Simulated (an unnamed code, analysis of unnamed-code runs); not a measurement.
## Local vibrational mode of the N-H pair in ZnO (HSE06)

How near does this set-up come to the measured local vibrational mode? Subject: N-H pair in ZnO. Set-up: HSE06, 72-site cell, PBE lattice, 420 eV, k: the zone centre alone, relaxed with the hybrid. The model is a cell of 72 host atoms with N put on another atom's site and H put in between. The frequencies come from force constants among the defect atom and its neighbours, with the masses of the isotopes named. Exact exchange opens the gap, stiffens bonds and lessens the self-interaction error, at many times the cost.

**The experiment.** N-H stretch, 1H: 3150.6 cm⁻¹, by FTIR absorption (quoted in “Hydrogen-related defects in hydrothermally grown ZnO studied by Fourier Transform Infrared Spectroscopy”, 2010, Halvard Haug, quoting earlier work (2007)). N-D stretch, 2H: 2339.7 cm⁻¹, by FTIR absorption (quoted in “Hydrogen-related defects in hydrothermally grown ZnO studied by Fourier Transform Infrared Spectroscopy”, 2010, Halvard Haug, quoting earlier work (2007)). The runs below try to reproduce this.

Main program and level: unnamed code; plane-wave PAW DFT, HSE06; relaxation of all atoms of a defect supercell.

### 1. Set-up

The cell holds 73 atoms: 36 Zn, 35 O, 1 N and 1 H. Its edges and angles: a = 9.839 Å, b = 9.839 Å, c = 10.587 Å, α = 90.0°, β = 90.0°, γ = 120.0°. It derives from ZnO (space group P6_3mc). Nearest the centre at fractional (0.502, 0.584, 0.424): H73 at 0.52 Å, N36 at 0.52 Å, Zn46 at 1.88 Å, Zn38 at 1.88 Å, Zn33 at 1.90 Å, Zn14 at 2.52 Å, O60 at 2.87 Å, O68 at 2.87 Å.

The host's primitive cell comes from a first run (plane-wave PAW DFT, PBE; relaxation of the host's cell and atoms): vectors of 3.280, 3.280 and 5.293 Å. That is 12.33 Å³ an atom, 3.6 % over the diffraction cell's volume. The supercell is built on it.

### 2. Relaxation, charge 0

Every later number rests on the structure around the defect, so the atoms are relaxed at the host's lattice first.

relax/input.yaml reads:

```yaml
relax:
  f_tol: 0.01
  max_steps: 80
  random_displacement: { amplitude: 0.02, seed: 900 }
crystal:
  lattice:
    - [9.83856037, 0.0, 0.0]
    - [-4.91928019, 8.52044322, 0.0]
    - [0.0, 0.0, 10.58650121]
  atoms:
    - { symbol: Zn, position: [0.111111111, 0.222222222, 0.249983547] }
    - { symbol: Zn, position: [0.222222222, 0.111111111, -1.6453e-05] }
    - { symbol: O, position: [0.222222222, 0.111111111, 0.189521453] }
    - { symbol: O, position: [0.111111111, 0.222222222, 0.439521453] }
    - { symbol: Zn, position: [0.111111111, 0.222222222, 0.749983547] }
    - { symbol: Zn, position: [0.222222222, 0.111111111, 0.499983547] }
    - { symbol: O, position: [0.222222222, 0.111111111, 0.689521453] }
    - { symbol: O, position: [0.111111111, 0.222222222, 0.939521453] }
    - { symbol: Zn, position: [0.111111111, 0.555555556, 0.249983547] }
    - { symbol: Zn, position: [0.222222222, 0.444444444, -1.6453e-05] }
    - { symbol: O, position: [0.222222222, 0.444444444, 0.189521453] }
    - { symbol: O, position: [0.111111111, 0.555555556, 0.439521453] }
    - { symbol: Zn, position: [0.111111111, 0.555555556, 0.749983547] }
    - { symbol: Zn, position: [0.222222222, 0.444444444, 0.499983547] }
    - { symbol: O, position: [0.222222222, 0.444444444, 0.689521453] }
    - { symbol: O, position: [0.111111111, 0.555555556, 0.939521453] }
    - { symbol: Zn, position: [0.111111111, 0.888888889, 0.249983547] }
    - { symbol: Zn, position: [0.222222222, 0.777777778, -1.6453e-05] }
    - { symbol: O, position: [0.222222222, 0.777777778, 0.189521453] }
    - { symbol: O, position: [0.111111111, 0.888888889, 0.439521453] }
    - { symbol: Zn, position: [0.111111111, 0.888888889, 0.749983547] }
    - { symbol: Zn, position: [0.222222222, 0.777777778, 0.499983547] }
    - { symbol: O, position: [0.222222222, 0.777777778, 0.689521453] }
    - { symbol: O, position: [0.111111111, 0.888888889, 0.939521453] }
    - { symbol: Zn, position: [0.444444444, 0.222222222, 0.249983547] }
    - { symbol: Zn, position: [0.555555556, 0.111111111, -1.6453e-05] }
    - { symbol: O, position: [0.555555556, 0.111111111, 0.189521453] }
    - { symbol: O, position: [0.444444444, 0.222222222, 0.439521453] }
    - { symbol: Zn, position: [0.444444444, 0.222222222, 0.749983547] }
    - { symbol: Zn, position: [0.555555556, 0.111111111, 0.499983547] }
    - { symbol: O, position: [0.555555556, 0.111111111, 0.689521453] }
    - { symbol: O, position: [0.444444444, 0.222222222, 0.939521453] }
    - { symbol: Zn, position: [0.444444444, 0.555555556, 0.249983547] }
    - { symbol: Zn, position: [0.555555556, 0.444444444, -1.6453e-05] }
    - { symbol: O, position: [0.555555556, 0.444444444, 0.189521453] }
    - { symbol: "N", position: [0.444444444, 0.555555556, 0.439521453] }
    - { symbol: Zn, position: [0.444444444, 0.555555556, 0.749983547] }
    - { symbol: Zn, position: [0.555555556, 0.444444444, 0.499983547] }
    - { symbol: O, position: [0.555555556, 0.444444444, 0.689521453] }
    - { symbol: O, position: [0.444444444, 0.555555556, 0.939521453] }
    - { symbol: Zn, position: [0.444444444, 0.888888889, 0.249983547] }
    - { symbol: Zn, position: [0.555555556, 0.777777778, -1.6453e-05] }
    - { symbol: O, position: [0.555555556, 0.777777778, 0.189521453] }
    - { symbol: O, position: [0.444444444, 0.888888889, 0.439521453] }
    - { symbol: Zn, position: [0.444444444, 0.888888889, 0.749983547] }
    - { symbol: Zn, position: [0.555555556, 0.777777778, 0.499983547] }
    - { symbol: O, position: [0.555555556, 0.777777778, 0.689521453] }
    - { symbol: O, position: [0.444444444, 0.888888889, 0.939521453] }
    - { symbol: Zn, position: [0.777777778, 0.222222222, 0.249983547] }
    - { symbol: Zn, position: [0.888888889, 0.111111111, -1.6453e-05] }
    - { symbol: O, position: [0.888888889, 0.111111111, 0.189521453] }
    - { symbol: O, position: [0.777777778, 0.222222222, 0.439521453] }
    - { symbol: Zn, position: [0.777777778, 0.222222222, 0.749983547] }
    - { symbol: Zn, position: [0.888888889, 0.111111111, 0.499983547] }
    - { symbol: O, position: [0.888888889, 0.111111111, 0.689521453] }
    - { symbol: O, position: [0.777777778, 0.222222222, 0.939521453] }
    - { symbol: Zn, position: [0.777777778, 0.555555556, 0.249983547] }
    - { symbol: Zn, position: [0.888888889, 0.444444444, -1.6453e-05] }
    - { symbol: O, position: [0.888888889, 0.444444444, 0.189521453] }
    - { symbol: O, position: [0.777777778, 0.555555556, 0.439521453] }
    - { symbol: Zn, position: [0.777777778, 0.555555556, 0.749983547] }
    - { symbol: Zn, position: [0.888888889, 0.444444444, 0.499983547] }
    - { symbol: O, position: [0.888888889, 0.444444444, 0.689521453] }
    - { symbol: O, position: [0.777777778, 0.555555556, 0.939521453] }
    - { symbol: Zn, position: [0.777777778, 0.888888889, 0.249983547] }
    - { symbol: Zn, position: [0.888888889, 0.777777778, -1.6453e-05] }
    - { symbol: O, position: [0.888888889, 0.777777778, 0.189521453] }
    - { symbol: O, position: [0.777777778, 0.888888889, 0.439521453] }
    - { symbol: Zn, position: [0.777777778, 0.888888889, 0.749983547] }
    - { symbol: Zn, position: [0.888888889, 0.777777778, 0.499983547] }
    - { symbol: O, position: [0.888888889, 0.777777778, 0.689521453] }
    - { symbol: O, position: [0.777777778, 0.888888889, 0.939521453] }
    - { symbol: H, position: [0.560109001, 0.613387999, 0.408034453] }
basis:
  ecutwfc: 420
  xc_grid: 2
hamiltonian:
  xc: hse06
kpoints:
  mp_grid: { grid: [1, 1, 1] }
scf:
  occupations: { method: fermi_dirac, width: 0.01 }
  max_iter: 120
output:
  forces: true
checkpoint:
  write: "../relax.run"
  compress: false
  write_wavefunctions: true
  write_every: 100000
```

Run with:

```console
dft run input.yaml --threads 32 --pin off --max-ram 84787MiB --backend cuda --events-out ev --progress --plain --runs-dir out --max-vram 78GiB
```

The program printed:

```text
[...]
Engine: dft, aarch64-unknown-linux-gnu
[...]
Pseudopotential: Zn, paw, valence charge 12, recommended cutoff 420 eV (normal), Zn.paw
Pseudopotential: O, paw, valence charge 6, recommended cutoff 420 eV (normal), O.paw
Pseudopotential: N, paw, valence charge 5, recommended cutoff 420 eV (normal), N.paw
Pseudopotential: H, paw, valence charge 1, recommended cutoff 420 eV (normal), H.paw
Functional definition: HSE06
[...]
Crystal: 73 atoms, lattice volume = 887.455 Å³
Basis set: ecut = 420 eV, 17351 PW (Γ), exchange–correlation on 144×144×144 points (8 copies of the dense FFT grid, shifted against one another)
Bands: 397, of which v1, the nominal top of the filled ones, is band 324 counted from 1 (323 counted from 0)
[...]
k-points: 1
[...]
SCF 19 converged in 2 iterations: F = -139751.286710 eV  dr2 = 2.34e-10
[...]
hybrid outer 3: dexx = +5.602e-10 eV, tail = 5.42e-10 eV, Δε = 3.65e-5 eV (about 6.60e-6 eV left of the loop's levels), ΔF = 1.11e-3 eV/Å (tail 7.70e-4)
relax step   7: F+E_penalty+E_count = -139751.28670986 eV  Δ(F+E_penalty+E_count) = -1.521e-4 eV  max|allowed force component| = 4.435e-3 eV/Å  Δτ_max = 0.0052 Å  (16 SCF iters, accepted)
hybrid SCF converged: 3 outer / 16 inner (+0 warm-up), last move |dexx| = 5.60e-10 eV, tail = 5.42e-10 eV
[...]
Free energy (F): -139751.286710 eV
[...]
Fermi energy:    6.835252 eV
--- Per-component energies (eV) ---
[...]
--- Forces (eV/Å), atoms counted from 1 ---
[...]
--- Band table (eV) ---
[...]
--- Relaxed structure (7 steps of the walk, 7 accepted, 0 SCFs on fresh bases) ---
[...]
```

It took 30 s on 1 × NVIDIA GB200 with 32 threads of Arm Neoverse V2, shared host; peak memory 1.9 GiB; 1.7 min of CPU time.

The steps of the relaxation:

| step | energy less that of the first step (eV) | largest force component (eV/Å) |
| --- | --- | --- |
| 1 | 0.0000 | 1.0037 |
| 2 | -0.3619 | 0.5620 |
| 3 | -0.4524 | 1.9125 |
| 4 | -0.4760 | 0.4929 |
| 5 | -0.5009 | 0.1458 |
| 6 | -0.5103 | 0.0232 |
| 7 | -0.5104 | 0.0044 |

The atoms that moved most (Å, from the sites as typed, ahead of the random displacement):

```
atom      dx      dy      dz  length
 N36   0.142   0.082  -0.054   0.173
 H73   0.126   0.075  -0.051   0.155
Zn46  -0.083   0.067   0.085   0.136
Zn38   0.016  -0.104   0.085   0.135
Zn33  -0.074  -0.043  -0.087   0.122
Zn14   0.080   0.046  -0.038   0.100
 O11  -0.055  -0.032  -0.048   0.080
 O47  -0.008   0.031   0.061   0.069
```

The atoms nearest to the centre after the run:

| atom | distance (Å) |
| --- | --- |
| N36 | 0.346 |
| H73 | 0.677 |
| Zn46 | 1.997 |
| Zn38 | 1.998 |
| Zn33 | 2.012 |
| Zn14 | 2.418 |
| O68 | 2.871 |
| O60 | 2.873 |

Neighbours of the added atoms: H73: N36 1.02, Zn46 2.07, Zn38 2.08 Å.

Read from the output:

* free energy: -139751.2867 eV

The relaxation ends 7.0 meV an atom lower than the displaced start, with a largest force component of 0.0044 eV/Å.

### 3. Local vibrational modes

A local mode lives on the defect and the atoms next to it, so only the sites listed in the input are displaced, which costs far fewer SCF runs than the whole cell would.

This step: plane-wave PAW DFT, HSE06; finite-displacement force constants among the atoms nearest to a defect, the others at rest.

modes/input.yaml reads:

```yaml
crystal:
  lattice:
    - [9.83856037, 0.0, 0.0]
    - [-4.91928019, 8.52044322, 0.0]
    - [0.0, 0.0, 10.58650121]
  atoms:
    - { symbol: Zn, position: [0.109163184, 0.220387365, 0.249602375] }
    - { symbol: Zn, position: [0.220912851, 0.110175981, 0.000367588] }
    - { symbol: O, position: [0.220645116, 0.109872796, 0.189734334] }
    - { symbol: O, position: [0.115255872, 0.225779383, 0.439069039] }
    - { symbol: Zn, position: [0.11327559, 0.223839167, 0.747975171] }
    - { symbol: Zn, position: [0.220857889, 0.108903311, 0.499719777] }
    - { symbol: O, position: [0.222428417, 0.110288669, 0.689188979] }
    - { symbol: O, position: [0.110632874, 0.221307602, 0.937445851] }
    - { symbol: Zn, position: [0.10916278, 0.555179721, 0.249596465] }
    - { symbol: Zn, position: [0.220424606, 0.443412341, -0.003702149] }
    - { symbol: O, position: [0.214877127, 0.440637727, 0.184925791] }
    - { symbol: O, position: [0.115252545, 0.555907675, 0.439061904] }
    - { symbol: Zn, position: [0.113274334, 0.555848156, 0.747983319] }
    - { symbol: Zn, position: [0.233136834, 0.449799175, 0.496344374] }
    - { symbol: O, position: [0.226504594, 0.446457932, 0.686234722] }
    - { symbol: O, position: [0.110633789, 0.555728717, 0.937449648] }
    - { symbol: Zn, position: [0.108650179, 0.887529403, 0.250150072] }
    - { symbol: Zn, position: [0.22090994, 0.777138625, 0.00037604] }
    - { symbol: O, position: [0.22064266, 0.777178485, 0.189739982] }
    - { symbol: O, position: [0.107802041, 0.887120537, 0.439534164] }
    - { symbol: Zn, position: [0.110160451, 0.888285528, 0.750494433] }
    - { symbol: Zn, position: [0.220838585, 0.778380287, 0.49971756] }
    - { symbol: O, position: [0.222425128, 0.778548927, 0.689188661] }
    - { symbol: O, position: [0.10969565, 0.888049032, 0.939887452] }
    - { symbol: Zn, position: [0.443517119, 0.221949345, 0.249959641] }
    - { symbol: Zn, position: [0.555907619, 0.111152798, 0.001545774] }
    - { symbol: O, position: [0.555105388, 0.110744292, 0.19036139] }
    - { symbol: O, position: [0.442562324, 0.216701802, 0.439559017] }
    - { symbol: Zn, position: [0.443316992, 0.219040568, 0.75259215] }
    - { symbol: Zn, position: [0.557916755, 0.112168188, 0.500706021] }
    - { symbol: O, position: [0.556964979, 0.111681292, 0.690125367] }
    - { symbol: O, position: [0.443094743, 0.220157652, 0.940822978] }
    - { symbol: Zn, position: [0.434506198, 0.550425762, 0.241681378] }
    - { symbol: Zn, position: [0.555452097, 0.443467904, -0.001616075] }
    - { symbol: O, position: [0.553532055, 0.442519805, 0.186745291] }
    - { symbol: "N", position: [0.463795911, 0.565097857, 0.4343733] }
    - { symbol: Zn, position: [0.447256819, 0.556816246, 0.75018385] }
    - { symbol: Zn, position: [0.551223339, 0.43211659, 0.507922552] }
    - { symbol: O, position: [0.556621994, 0.441710894, 0.695160542] }
    - { symbol: O, position: [0.443950773, 0.555166707, 0.939388818] }
    - { symbol: Zn, position: [0.443516799, 0.887945888, 0.249961862] }
    - { symbol: Zn, position: [0.555446164, 0.778365291, -0.001616161] }
    - { symbol: O, position: [0.553520839, 0.777375387, 0.186751224] }
    - { symbol: O, position: [0.442547595, 0.892270433, 0.439563166] }
    - { symbol: Zn, position: [0.443300653, 0.890687356, 0.752614653] }
    - { symbol: Zn, position: [0.551179712, 0.785540048, 0.508001935] }
    - { symbol: O, position: [0.556611303, 0.781308883, 0.695200796] }
    - { symbol: O, position: [0.443092079, 0.889329483, 0.940837778] }
    - { symbol: Zn, position: [0.777148838, 0.221777376, 0.250135573] }
    - { symbol: Zn, position: [0.889110447, 0.111167434, 7.221e-05] }
    - { symbol: O, position: [0.88735187, 0.109808246, 0.189559631] }
    - { symbol: O, position: [0.779652023, 0.223023446, 0.439521989] }
    - { symbol: Zn, position: [0.779224672, 0.222814188, 0.750172995] }
    - { symbol: Zn, position: [0.892005629, 0.113016901, 0.499373308] }
    - { symbol: O, position: [0.890863529, 0.11249532, 0.68887892] }
    - { symbol: O, position: [0.777798939, 0.222099758, 0.939656102] }
    - { symbol: Zn, position: [0.77430631, 0.552891218, 0.250464267] }
    - { symbol: Zn, position: [0.889108705, 0.444345008, 6.9299e-05] }
    - { symbol: O, position: [0.887352298, 0.443943105, 0.189554178] }
    - { symbol: O, position: [0.776518691, 0.552727803, 0.440693404] }
    - { symbol: Zn, position: [0.780266577, 0.555619182, 0.750981919] }
    - { symbol: Zn, position: [0.892013326, 0.445383158, 0.499374629] }
    - { symbol: O, position: [0.890865725, 0.44476779, 0.688882274] }
    - { symbol: O, position: [0.778347816, 0.555510129, 0.93992968] }
    - { symbol: Zn, position: [0.774302474, 0.887812133, 0.250465202] }
    - { symbol: Zn, position: [0.887717161, 0.777059085, 0.001378522] }
    - { symbol: O, position: [0.885946502, 0.776173726, 0.190878638] }
    - { symbol: O, position: [0.776466314, 0.890156075, 0.440704769] }
    - { symbol: Zn, position: [0.780270769, 0.891051465, 0.750991931] }
    - { symbol: Zn, position: [0.885756561, 0.776078783, 0.500466585] }
    - { symbol: O, position: [0.888316728, 0.777360611, 0.689809078] }
    - { symbol: O, position: [0.778348535, 0.889241539, 0.939937889] }
    - { symbol: H, position: [0.577439996, 0.622121402, 0.403175893] }
basis:
  ecutwfc: 420
  xc_grid: 2
hamiltonian:
  xc: hse06
kpoints:
  mp_grid: { grid: [1, 1, 1] }
scf:
  occupations: { method: fermi_dirac, width: 0.01 }
  max_iter: 120
output: {}
checkpoint:
  read: "../relax.run"
phonons:
  supercell: [1, 1, 1]
  displaced_sites: [35, 72]
```

The program printed:

```text
Warning: basis.xc_grid 2: finite-displacement phonons take 3 at the least, and a number is run as typed, so the frequencies can be off [figures from the program's tests cut]
[...]
Crystal: 73 atoms, lattice volume = 887.455 Å³
Basis set: ecut = 420 eV, 17351 PW (Γ), exchange–correlation on 144×144×144 points (8 copies of the dense FFT grid, shifted against one another)
Bands: 397, of which v1, the nominal top of the filled ones, is band 324 counted from 1 (323 counted from 0)
[...]
SCF iter   1: F=—  HF=-139751.286683 eV  |Δ(HF+E_count)|=         —  Δρ=5.17e-9  dr2=2.01e-13 sched 1.00e-12)  Hψ=875
SCF iter   2: F=-139751.286683 eV  HF=-139751.286683 eV  |Δ(HF+E_count)|=  2.91e-11  Δρ=2.62e-9  dr2=3.66e-14 sched 1.00e-12)  Hψ=721
SCF 38 converged in 2 iterations: F = -139751.286683 eV  dr2 = 3.66e-14
[...]
Free energy (F): -139751.286708 eV
[...]
Fermi energy:    6.835253 eV
[...]
--- Forces (eV/Å), atoms counted from 1 ---
[...]
--- Band table (eV) ---
[...]
--- Phonons: 12 displaced members + reference (amplitude 0.0025 Å, Σ member SCF iterations 170) ---
  symmetry images taken by strict's conditions (phonons.symmetry_images: auto; settled by no image being taken that strict refuses)
  force constants formed among 2 of 73 sites (N 35, H 72); the other 71 at rest. The modes move the named sites alone.
  the frequencies, the zero-point energy and the sums are of the block with the acoustic sum rule laid on its rows. Row sums over every site: 3.7e-4 eV/Å² at the most
  transpose residual: 3.2e-4 eV/Å²
  largest component of a force at the reference: 4.4e-3 eV/Å on a named site, 3.9e-3 eV/Å on a site at rest
  frequencies among the named sites at Γ of the cell (cm⁻¹): 386.91 410.71 421.81 755.26 761.35 3407.62
  unstable modes among the named sites: 0
  frequencies as built, with no sum rule (cm⁻¹): 386.91 410.72 421.82 755.34 761.41 3407.62
  zero-point energy: 0.380859 eV/cell   skipped modes (ω ≤ 0): 0
  not written: the harmonic force-constant file, the file of eigenvectors (these modes' are written with the force constants), the density of states and the dispersion, which are of every site
[...]
```

It took 35 s on 1 × NVIDIA GB200 with 32 threads; peak memory 3 GiB; 2.7 min of CPU time.

This step gave:

```yaml
free_energy: -139751.2867 eV
```

The modes with the largest weight on the probed atoms (the light atom of a pair), for the masses of each isotope. Modes of the displaced atoms (local only where they lie over the host's phonons):

```csv
isotopes,mode (cm⁻¹),share of the defect atoms
H,3408,0.933
H,761.4,0.975
H,755.3,0.966
D,2490,0.873
D,550,0.846
D,548.4,0.866
```

### 4. Results

```yaml
distance_from_the_defect_atom_to_its_nearest_neighbour: 1.023 Å
n_h_stretch_1h: 3408 cm⁻¹
n_d_stretch_2h: 2490 cm⁻¹
time_of_the_whole_chain: 68 s on 32 threads and a graphics card
```

N-H stretch, 1H: computed 3408 cm⁻¹, measured 3150.6 cm⁻¹; 257 cm⁻¹ (8 %) above the measurement. N-D stretch, 2H: computed 2490 cm⁻¹, measured 2339.7 cm⁻¹; 151 cm⁻¹ (6 %) above the measurement. The computed value is harmonic, while the measured line is the anharmonic fundamental, which for X–H stretches usually lies a few per cent lower. Only the named neighbours move, so modes near the host's band are approximate. Limits: the zone centre alone is a coarse sampling for this cell.

[Logs are printed without paths, hosts, clocks, repeated set-up lines and the standing remarks that a program may print on its own settings, such as how far it seeks lower states.]

[Hosts, paths, dates, database ids (printed as entryN), source tags and the programs' standing remarks are cut or masked in the printed files.]

[For some hosts the program warned that the k-mesh of the response run may be too coarse for force constants and the static dielectric constant; such warnings are not shown here.]
